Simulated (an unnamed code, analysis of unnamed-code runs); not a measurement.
## monolayer NbS2Br2 with Br_S (site 1)

We look for the structure, spin, formation energy and gap states of neutral Br_S (site 1) in monolayer NbS2Br2. Model: a cell of 40 host atoms with 1 S taken out and 1 Br put in.

Main program and level: unnamed code; plane-wave PAW DFT, PBE, LDA and PBEsol; supercells relaxed in a periodic cell with vacuum, the primitive cell and the final single points with the Coulomb interaction cut along the normal.

This is a report of a sequence of runs, with most program output left out.

## Step 1: The starting structure

The cell holds 40 atoms: 8 Nb, 15 S and 17 Br. Cell: a = 13.269 Å, b = 13.269 Å, c = 35.000 Å, α = 90.0°, β = 90.0°, γ = 119.2°. It derives from NbS2Br2 (NbS2Br2 monolayer (from P-1)), repeated 2×2×1. Vacuum lies along c. Nearest the centre at fractional (0.427, 0.301, 0.475): Br5 at 0.00 Å, S26 at 2.03 Å, Nb31 at 2.49 Å, Nb22 at 2.49 Å, Br27 at 3.37 Å, Br8 at 3.37 Å, Br29 at 3.50 Å, Br10 at 3.50 Å.

As a file:

```xyz
40
Lattice="13.2692 0.0389 0.0000 -6.5131 11.5608 0.0000 0.0000 0.0000 35.0000" Properties=species:S:1:pos:R:3
Nb   -0.0023    0.0042   17.5000
Nb   -0.7672    4.3334   17.5000
S     2.1643    0.8595   18.3665
S    -1.9261    5.2083   19.5352
Br    3.7008    3.4976   16.6335
S    -2.1000    4.9098   15.4648
Br   -1.0405    2.0792   19.0477
Br    1.5499    4.4542   19.0478
Br    0.2710    2.2584   15.9523
Br    1.0587    5.6833   15.9522
Nb   -3.2589    5.7846   17.5000
Nb   -4.0238   10.1138   17.5000
S    -1.0923    6.6399   18.3665
S    -5.1826   10.9887   19.5352
S     0.4443    9.2780   16.6335
S    -5.3566   10.6902   15.4648
Br   -4.2971    7.8596   19.0477
Br   -1.7067   10.2346   19.0478
Br   -2.9855    8.0388   15.9523
Br   -2.1979   11.4637   15.9522
Nb    6.6323    0.0237   17.5000
Nb    5.8674    4.3529   17.5000
S     8.7989    0.8790   18.3665
S     4.7086    5.2277   19.5352
S    10.3355    3.5170   16.6335
S     4.5346    4.9292   15.4648
Br    5.5941    2.0987   19.0477
Br    8.1845    4.4736   19.0478
Br    6.9056    2.2779   15.9523
Br    7.6933    5.7028   15.9522
Nb    3.3758    5.8041   17.5000
Nb    2.6109   10.1333   17.5000
S     5.5424    6.6594   18.3665
S     1.4520   11.0081   19.5352
S     7.0789    9.2974   16.6335
S     1.2781   10.7096   15.4648
Br    2.3376    7.8791   19.0477
Br    4.9280   10.2540   19.0478
Br    3.6491    8.0582   15.9523
Br    4.4367   11.4832   15.9522
```

The cell's shortest repeat is 13.3 Å.

## Step 2: The perfect sheet

One layer is cut from the bulk crystal and relaxed, atoms and in-plane cell, with the Coulomb interaction cut along the normal so that the layer doesn't feel its images.

Input file cell/input.yaml:

```yaml
crystal:
  lattice:
    - [6.622945, 0.0, 0.0]
    - [-3.267765, 5.767036, 0.0]
    - [0.0, 0.0, 28.07475]
  atoms:
    - { symbol: Nb, position: [0.0, 0.0, 0.5000908] }
    - { symbol: Nb, position: [0.2519364, 0.7495533, 0.4999092] }
    - { symbol: S, position: [0.4007622, 0.1494203, 0.5311475] }
    - { symbol: S, position: [0.1559837, 0.9037747, 0.5725697] }
    - { symbol: S, position: [0.8511742, 0.600133, 0.4688525] }
    - { symbol: S, position: [0.0959527, 0.8457786, 0.4274303] }
    - { symbol: Br, position: [0.0161093, 0.3580472, 0.5550797] }
    - { symbol: Br, position: [0.608139, 0.7636996, 0.5550942] }
    - { symbol: Br, position: [0.235827, 0.391506, 0.4449203] }
    - { symbol: Br, position: [0.6437974, 0.9858537, 0.4449058] }
  periodic: [true, true, false]
basis:
  ecutwfc: 420
  xc_grid: 2
hamiltonian:
  xc: pbe
kpoints:
  mp_grid: { grid: [6, 6, 1] }
scf:
  occupations: { method: fermi_dirac, width: 0.02 }
  max_iter: 60
relax:
  f_tol: 0.005
  max_steps: 60
  cell: {}
output:
  forces: true
checkpoint:
  write: "../cell.run"
  compress: false
  write_wavefunctions: false
  write_every: 100000
```

The run is started by

```sh
dft run input.yaml --threads 4 --pin off --max-ram 10362MiB --backend cpu --events-out ev --progress --plain --runs-dir out
```

It took 2.2 min on 4 threads of Arm Neoverse V1, shared host; peak memory 2.3 GiB; 8.4 min of CPU time.

The in-plane vectors went from 6.623 and 6.628 Å, as in the bulk, to 6.635 and 6.635 Å; the layer is 4.07 Å thick between its outer atoms.

## Step 3: Does the sheet stay flat and symmetric?

The defect-free supercell is relaxed from atoms displaced by 0.08 Å at random. A buckling or a charge-density wave of the sheet itself would otherwise be counted to the defect.

Input file pristine.relax/input.yaml:

```yaml
crystal:
  lattice:
    - [13.2692435759, 0.0389390087, 0.0]
    - [-6.5131458994, 11.5607936632, 0.0]
    - [0.0, 0.0, 16.0]
  atoms:
    - { symbol: Nb, position: [6.2913e-06, 0.0003641137, 0.5000007313] }
    - { symbol: Nb, position: [0.1259618987, 0.3744125263, 0.4999992687] }
    - { symbol: S, position: [0.1992719122, 0.0736777535, 0.5541564894] }
    - { symbol: S, position: [0.0758526334, 0.4502545371, 0.627201872] }
[... 30 atom lines left out ...]
    - { symbol: S, position: [0.9266962778, 0.8010988865, 0.4458435106] }
    - { symbol: S, position: [0.5501155566, 0.9245221029, 0.372798128] }
    - { symbol: Br, position: [0.5098491785, 0.6798193238, 0.5967339676] }
    - { symbol: Br, position: [0.8054150417, 0.8842545026, 0.5967347283] }
    - { symbol: Br, position: [0.6161190115, 0.6949573162, 0.4032660324] }
    - { symbol: Br, position: [0.8205531483, 0.9905221374, 0.4032652717] }
basis:
  ecutwfc: 420
  xc_grid: 2
hamiltonian:
  xc: pbe
kpoints:
  mp_grid: { grid: [1, 1, 1] }
scf:
  occupations: { method: fermi_dirac, width: 0.01 }
  max_iter: 60
output:
  forces: true
relax:
  f_tol: 0.015
  max_steps: 100
  random_displacement: { amplitude: 0.08, seed: 5580 }
```

It took 53 s on 4 threads; peak memory 1.9 GiB.

At the zone centre alone the symmetric supercell lies within 5 meV an atom of the primitive cell's dense mesh.

It ends 0.002 eV below the symmetric cell, so the symmetric sheet is kept as the host.

## Step 4: Band edges against the vacuum level

With the interaction cut along the normal, the potential far from the sheet is the zero of energy, so band edges and defect states of different cells share one scale, as long as a cell has no dipole along the normal.

Input file host/input.yaml:

```yaml
crystal:
  lattice:
    - [6.634621788, 0.0194695043, 0.0]
    - [-3.2565729497, 5.7803968316, 0.0]
    - [0.0, 0.0, 35.0]
  atoms:
    - { symbol: Nb, position: [1.25826e-05, 0.0007282274, 0.5000003343] }
    - { symbol: Nb, position: [0.2519237974, 0.7488250526, 0.4999996657] }
    - { symbol: S, position: [0.3985438243, 0.1473555071, 0.5247572523] }
    - { symbol: S, position: [0.1517052667, 0.9005090742, 0.5581494272] }
    - { symbol: S, position: [0.8533925557, 0.6021977729, 0.4752427477] }
    - { symbol: S, position: [0.1002311133, 0.8490442058, 0.4418505728] }
    - { symbol: Br, position: [0.0196983571, 0.3596386476, 0.5442212423] }
    - { symbol: Br, position: [0.6108300833, 0.7685090053, 0.5442215901] }
    - { symbol: Br, position: [0.2322380229, 0.3899146324, 0.4557787577] }
    - { symbol: Br, position: [0.6411062967, 0.9810442747, 0.4557784099] }
  periodic: [true, true, false]
basis:
  ecutwfc: 420
  xc_grid: 2
hamiltonian:
  xc: pbe
kpoints:
  mp_grid: { grid: [2, 2, 1] }
  band_path: { path: [VBM, CBM], npoints: 1 }
scf:
  occupations: { method: fixed }
  max_iter: 60
output:
  forces: true
  eigenvalues: true
  write_potential: true
  volumetric_format: npy
```

Wall time 31 s (4 threads); peak memory 1.8 GiB.

The band edges were searched for over the zone, on the density of this mesh. The valence top lies 5.61 eV and the conduction bottom 4.04 eV below the vacuum level: a gap of 1.57 eV.

## Step 5: Relaxing the neutral defect

Atoms start from random displacements, so no symmetry is imposed. The relaxation runs in a plain periodic cell, 18 Å high against 35 Å with the cut-off, with 14 Å between the perfect sheet and its image; that is cheaper, but a defect with a dipole feels the field of its images there. The electron count is odd, and the moment is held at 1 μB.

Input file q0_M1.relax/input.yaml:

```yaml
crystal:
  lattice:
    - [13.26924358, 0.03893901, 0.0]
    - [-6.5131459, 11.56079366, 0.0]
    - [0.0, 0.0, 18.0]
  atoms:
    - { symbol: Nb, position: [6.29e-06, 0.00036411, 0.50000065] }
    - { symbol: Nb, position: [0.1259619, 0.37441253, 0.49999935] }
    - { symbol: S, position: [0.19927191, 0.07367775, 0.5481391] }
    - { symbol: S, position: [0.07585263, 0.45025454, 0.61306833] }
    - { symbol: Br, position: [0.42669628, 0.30109889, 0.4518609] }
    - { symbol: S, position: [0.05011556, 0.4245221, 0.38693167] }
    - { symbol: Br, position: [0.00984918, 0.17981932, 0.58598575] }
    - { symbol: Br, position: [0.30541504, 0.3842545, 0.58598643] }
[... 28 atom lines left out ...]
    - { symbol: Br, position: [0.50984918, 0.67981932, 0.58598575] }
    - { symbol: Br, position: [0.80541504, 0.8842545, 0.58598643] }
    - { symbol: Br, position: [0.61611901, 0.69495732, 0.41401425] }
    - { symbol: Br, position: [0.82055315, 0.99052214, 0.41401357] }
basis:
  ecutwfc: 420
  xc_grid: 2
hamiltonian:
  xc: pbe
kpoints:
  mp_grid: { grid: [1, 1, 1] }
magnetization:
  spin_polarized: true
  initial_magnetization: 1
  spin_locking: { lock_magnetization: hard }
scf:
  occupations: { method: fixed }
  max_iter: 60
output:
  forces: true
relax:
  f_tol: 0.02
  max_steps: 80
  random_displacement: { amplitude: 0.05, seed: 5530 }
```

It took 4 min on 4 threads; peak memory 3.3 GiB.

In the next tables energies count from the displaced start, and moves from the positions in the input.

Step by step:

```
step  energy less that of the first step (eV)  largest force component (eV/Å)
   1                                   0.0000                          5.5220
   2                                  -1.6433                          1.7360
   3                                  -1.9349                          1.0051
   4                                  -2.0826                          0.1515
   5                                  -2.0892                          0.0431
   6                                  -2.0909                          0.0481
   7                                  -2.0913                          0.0144
```

The atoms that moved most (Å, from the sites as typed, ahead of the random displacement, the mean shift of all atoms taken out):

```
atom      dx      dy      dz  length
 S26   0.179   0.308  -0.009   0.356
 Br5  -0.174  -0.299   0.020   0.346
 S24  -0.048  -0.083  -0.055   0.111
 Br8  -0.036   0.052   0.006   0.063
Br27   0.063  -0.006   0.006   0.063
  S3   0.003   0.004   0.059   0.059
 S33  -0.024  -0.041   0.024   0.053
Nb31  -0.009  -0.017  -0.046   0.050
```

Final coordinates:

```xyz
40
Lattice="13.2692 0.0389 0.0000 -6.5131 11.5608 0.0000 0.0000 0.0000 18.0000" Properties=species:S:1:pos:R:3
Nb    0.0029    0.0021    9.0157
Nb   -0.7800    4.3363    9.0067
S     2.1658    0.8544    9.9272
S    -1.9471    5.1917   11.0403
Br    3.5255    3.1893    8.1557
S    -2.1018    4.9109    6.9687
Br   -1.0502    2.0773   10.5541
Br    1.5125    4.4964   10.5558
Br    0.2408    2.2486    7.4609
Br    1.0416    5.6865    7.4451
Nb   -3.2626    5.7857    8.9994
Nb   -4.0214   10.1133    9.0156
S    -1.1063    6.6372    9.8927
S    -5.2030   10.9457   11.0450
S     0.4559    9.2663    8.1301
S    -5.3400   10.7109    6.9817
Br   -4.3123    7.8528   10.5456
Br   -1.6967   10.2214   10.5538
Br   -2.9782    8.0364    7.4654
Br   -2.1850   11.4288    7.4608
Nb    6.6479    0.0105    9.0065
Nb    5.8560    4.3275    8.9558
S     8.8103    0.8621    9.8921
S     4.6588    5.1352   10.9821
S    10.3257    3.5171    8.1303
S     4.7123    5.2275    6.9580
Br    5.6556    2.0832   10.5556
Br    8.1563    4.4831   10.5168
Br    6.9228    2.2613    7.4448
Br    7.7147    5.7137    7.4569
Nb    3.3654    5.7780    8.9558
Nb    2.6205   10.1270    8.9991
S     5.5171    6.6090    9.8923
S     1.4548   10.9786   11.0402
S     7.0866    9.3029    8.1242
S     1.2870   10.7053    6.9686
Br    2.3659    7.8557   10.5169
Br    4.9361   10.2336   10.5456
Br    3.6544    8.0784    7.4569
Br    4.4382   11.4841    7.4651
```

Neighbours of the ideal centre at the end:

```
atom  distance (Å)
 Br5         0.355
 S26         2.323
Nb31         2.447
Nb22         2.452
 Br8         3.414
Br27         3.419
 S24         3.423
Br10         3.512
Br29         3.519
  S3         3.544
```

With the common shift of the atoms taken out, the largest displacement is 0.36 Å, and the sheet with its defect is 0.02 Å thicker than the perfect one.

[end of part 1 of 2]

[Logs are printed without paths, hosts, clocks, repeated set-up lines and the standing remarks that a program may print on its own settings, such as how far it seeks lower states.]

[Hosts, paths, dates, database ids (printed as entryN), source tags and the programs' standing remarks are cut or masked in the printed files.]

[Maps of the electrostatic potential energy from the unnamed code leave out the sawtooth potential of an applied field or a dipole correction, so their vacuum need not be flat.]
